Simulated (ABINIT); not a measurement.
# A GW chain in ABINIT: Diamond (Fd-3m, 2 atoms a cell), part 3 of 3

Aim: the G0W0 gap of Diamond (Fd-3m, 2 atoms a cell) on PBE, step by step.

ABINIT 10.8.3; PBE and many-body steps on it, plane waves. Known limits of the many-body steps: not at the basis limit.

So far. Step 4 (Empty states on the mesh, 8×8×8 mesh, 96 bands): On this mesh the gap is 4.190 eV. Step 5 (Screening, 8×8×8 mesh, 88 bands, screening to 261.2 eV): Local fields lower ε∞ by 7 %.

### 6. Self-energy, 8×8×8 mesh, 88 bands, screening to 261.2 eV

The self-energy is evaluated for the states that the input lists, and the levels follow from it, in one-shot runs by the linearised quasiparticle equation.

This step: G0W0 on PBE, plane waves, norm-conserving pseudopotentials.

run.abi reads:

```
acell 3*1.0 Angstrom
rprim 
  -0.000000000000 1.783370000000 1.783370000000
  1.783370000000 0.000000000000 1.783370000000
  1.783370000000 1.783370000000 0.000000000000
ntypat 1
znucl 6
natom 2
typat 1 1
xred 
  -0.000000000000 0.000000000000 -0.000000000000
  0.250000000000 0.250000000000 0.250000000000
pp_dirpath "pseudos"
pseudos "C.upf"
ecut 37
ngkpt 8 8 8
nshiftk 1
shiftk 0 0 0
kptopt 1
chksymbreak 0
istwfk *1
occopt 1
irdwfk 1
optdriver 4
nband 88
gwcalctyp 0
ecutsigx 37
symsigma 1
nkptgw 2
kptgw 
  0.0000000000 0.0000000000 0.0000000000
  0.3750000000 0.3750000000 0.0000000000
bdgw 
  2 7
  3 6
ecuteps 9.6
irdscr 1
ppmodel 1
indata_prefix "in"
outdata_prefix "out"
tmpdata_prefix "tmp"
```

Run with:

```sh
$ OMP_NUM_THREADS=1 mpirun -n 8 abinit run.abi > log
```

Numbers of over 12 decimals in the logs are rounded to 6 here.

The program printed:

```text
.Version 10.8.3 of ABINIT. v10.8.2 released Aug 2026.

 Symmetries : space group Fd -3 m (#227); Bravais cF (face-center cubic)
[... echo of the input left out ...]
== DATASET  1 ==================================================================
-   mpi_nproc: 8, omp_nthreads: 1 (-1 if OMP is not activated)

--- !DatasetInfo
iteration_state: {dtset: 1, }
dimensions: {natom: 2, nkpt: 29, mband: 88, nsppol: 1, nspinor: 1, nspden: 1, mpw: 869, }
cutoff_energies: {ecut:  37.0, pawecutdg:  -1.0, }
electrons: {nelect:   8.00000000E+00, charge:   0.00000000E+00, occopt:   1.00000000E+00, tsmear:   1.00000000E-02, }

 SIGMA: Calculation of the GW corrections

 Based on a program developped by R.W. Godby, V. Olevano, G. Onida, and L. Reining.
 Incorporated in ABINIT by V. Olevano, G.-M. Rignanese, and M. Torrent.
.Using double precision arithmetic ; gwpc =  8

[... cell and pseudopotentials left out ...]
--------------------------------------------------------------------------------

 ==== K-mesh for the wavefunctions ====
 Number of points in the irreducible wedge :    29
[... list of points left out ...]
 Together with 48 symmetry operations and time-reversal symmetry
 yields   512 points in the full Brillouin Zone.

 ==== Q-mesh for screening function ====
 Number of points in the irreducible wedge :    29
[... list of points left out ...]
 Together with 48 symmetry operations and time-reversal symmetry
 yields   512 points in the full Brillouin Zone.

 vcoul_init : cutoff-mode = AUXILIARY_FUNCTION
 q-points for optical limit:   1
     1)      0.000010    0.000020    0.000030
 setmesh: FFT mesh size selected  =    32x   32x   32
          total number of points  =        32768

 Number of electrons calculated from density =    8.0000; Expected =    8.0000
 average of density, n =  0.104505
 r_s =    1.3170
 omega_plasma =   31.1835 [eV]

 === KS Band Gaps ===
  >>>> For spin  1
   Minimum direct gap =   5.6255 [eV], located at k-point      :   0.0000  0.0000  0.0000
   Fundamental gap    =   4.1901 [eV], Top of valence bands at :   0.0000  0.0000  0.0000
                                       Bottom of conduction at :   0.3750  0.3750  0.0000
 SIGMA fundamental parameters:
 PLASMON POLE MODEL  1
 number of plane-waves for SigmaX                  869
 number of plane-waves for SigmaC and W            113
 number of plane-waves for wavefunctions           869
 number of bands                                    88
 number of independent spin polarizations            1
 number of spinorial components                      1
 number of k-points in IBZ                          29
 number of q-points in IBZ                          29
 number of symmetry operations                      48
 number of k-points in BZ                          512
 number of q-points in BZ                          512
 number of frequencies for dSigma/dE                 9
 frequency step for dSigma/dE [eV]                0.25
 number of omega for Sigma on real axis              0
 max omega for Sigma on real axis  [eV]           0.00
 zcut for avoiding poles [eV]                     0.10

 EPSILON^-1 parameters (SCR file):
 dimension of the eps^-1 matrix on file            113
 dimension of the eps^-1 matrix used               113
 number of plane-waves for wavefunctions           869
 number of bands                                    88
 number of q-points in IBZ                          29
 number of frequencies                               2
 number of real frequencies                          1
 number of imag frequencies                          1

 matrix elements of self-energy operator (all in [eV])

 Perturbative Calculation

--- !SelfEnergy_ee
iteration_state: {dtset: 1, }
kpoint     : [   0.000,    0.000,    0.000, ]
spin       : 1
KS_gap     :    5.626
QP_gap     :    7.407
Delta_QP_KS:    1.782
data: !SigmaeeData |
     Band     E0 <VxcDFT>   SigX SigC(E0)      Z dSigC/dE  Sig(E)    E-E0       E
        2  10.293 -16.962 -19.293   1.412   0.831  -0.204 -17.726  -0.763   9.530
        3  10.293 -16.962 -19.293   1.412   0.831  -0.204 -17.726  -0.763   9.530
        4  10.293 -16.962 -19.293   1.412   0.831  -0.204 -17.726  -0.763   9.530
        5  15.918 -15.643  -9.539  -4.880   0.832  -0.202 -14.624   1.019  16.937
        6  15.918 -15.643  -9.539  -4.880   0.832  -0.202 -14.624   1.019  16.937
        7  15.918 -15.643  -9.539  -4.880   0.832  -0.202 -14.624   1.019  16.937

--- !SelfEnergy_ee
iteration_state: {dtset: 1, }
kpoint     : [   0.375,    0.375,    0.000, ]
spin       : 1
KS_gap     :    9.944
QP_gap     :   11.606
Delta_QP_KS:    1.662
data: !SigmaeeData |
     Band     E0 <VxcDFT>   SigX SigC(E0)      Z dSigC/dE  Sig(E)    E-E0       E
        3   4.539 -15.969 -20.469   3.118   0.816  -0.225 -17.097  -1.128   3.410
        4   4.539 -15.969 -20.469   3.118   0.816  -0.225 -17.097  -1.128   3.410
        5  14.483 -14.094  -8.673  -4.787   0.842  -0.188 -13.560   0.534  15.017
        6  17.096 -13.238  -7.304  -5.320   0.843  -0.187 -12.721   0.518  17.614

== END DATASET(S) ==============================================================
================================================================================

 -outvars: echo values of variables after computation  --------
           etotal      0.0000000000E+00
            nband          88
             nkpt          29
          spgroup         227
 [... the other variables as echoed above ...]

 Calculation completed.
```

Wall time 7 s (8 MPI ranks of AMD EPYC 7R43, shared host); peak memory 1.2 GiB.

This step gave:

- G0W0 gap on the points computed: 5.487 eV
- starting gap on the mesh: 4.190 eV
- k of the valence top: 0, 0, 0
- k of the conduction bottom: 0.375, 0.375, 0
- Z at the valence top: 0.831
- Z at the conduction bottom: 0.842
- least direct G0W0 gap on the computed points: 7.407 eV

The gap on the mesh goes from 4.19 eV to 5.49 eV, a correction of +1.30 eV. The start differs from the 4.23 eV found before because the two sample other k points.

Limits: finite bands, cutoff and mesh. v1 is the top filled band, c1 the lowest empty one. Levels before and after the correction, in eV, zero at the valence-band top of each column:

```
           conduction bottom  valence top
Kohn-Sham               4.19         0.00
     G0W0               5.49         0.00
```

```
                           level  energy (eV)
Kohn-Sham                Γ v3-v1        0.000
Kohn-Sham                Γ c1-c3        5.626
Kohn-Sham  (0.375 0.375 0) v2-v1       -5.754
Kohn-Sham     (0.375 0.375 0) c1        4.190
Kohn-Sham     (0.375 0.375 0) c2        6.803
     G0W0                Γ v3-v1        0.000
     G0W0                Γ c1-c3        7.407
     G0W0  (0.375 0.375 0) v2-v1       -6.120
     G0W0     (0.375 0.375 0) c1        5.487
     G0W0     (0.375 0.375 0) c2        8.084
```

### 7. Where the time went

Times are wall times on 8 MPI ranks of AMD EPYC 7R43, shared host, good to a factor of about two.

```
                          step   time  share  memory (GiB)
                  ground state  3.1 s    7 %          0.49
bands along the symmetry lines  2.6 s    5 %          0.07
      empty states on the mesh  4.5 s   10 %           0.6
                     screening   30 s   63 %           1.3
                   self-energy    7 s   15 %           1.2
```

### 8. Outcome

- PBE gap: 4.19 eV, indirect
- G0W0 gap on the mesh: 5.49 eV
- GW settings: 8×8×8 mesh, 88 bands, screening to 261.2 eV, Godby-Needs plasmon pole
- known limits: not at the basis limit

What this shows: G0W0 moves the gap on the mesh from 4.19 eV to 5.49 eV (+1.30 eV), with Z of 0.83 and 0.84 at the edges. Local fields lower the RPA ε∞ on this mesh from 5.95 to 5.52. Only 2 of the mesh's irreducible points were corrected, so a valley elsewhere could overtake. The dearest step here is «screening». Against experiment, by G0W0@PBE: the gap of 5.49 eV lies −0.01 eV from the measured 5.5 eV (kind not stated, quoted 2019); the gap of 5.49 eV lies +0.02 eV from the measured 5.47 eV (kind not stated, quoted 2024). The calculation has static nuclei and no excitons; a measured gap holds zero-point and thermal motion, which mostly lowers it. Bands and cutoff are finite, so the gap is not at the basis limit. The miss can reach some tenths of an eV and take either sign; the mesh is an error of its own. In the G0W0 run levels were corrected at 2 k points alone, so a gap called «on the mesh» is the least over those, and an edge elsewhere would be missed.

[Paths, hosts, dates, memory and timing lines, banners, echoed tables and standing remarks are left out of the program output.]

[Logs are printed without paths, hosts, clocks, repeated set-up lines and the standing remarks that a program may print on its own settings, such as how far it seeks lower states.]

[Runs of the session that timed out or met a known fault of the program may be left out.]

[Hosts, paths, dates, database ids (printed as entryN), source tags and the programs' standing remarks are cut or masked in the printed files.]

[G0W0 gaps are taken among the corrected bands and points alone; a level outside them can change the order at an edge.]

[Where the unnamed code stands beside ABINIT at settings called matched, ABINIT's density can come from a denser mesh and the files from another edition; pairs whose starting gaps differed by over 0.03 eV were left out, so agreement reads better than it is.]
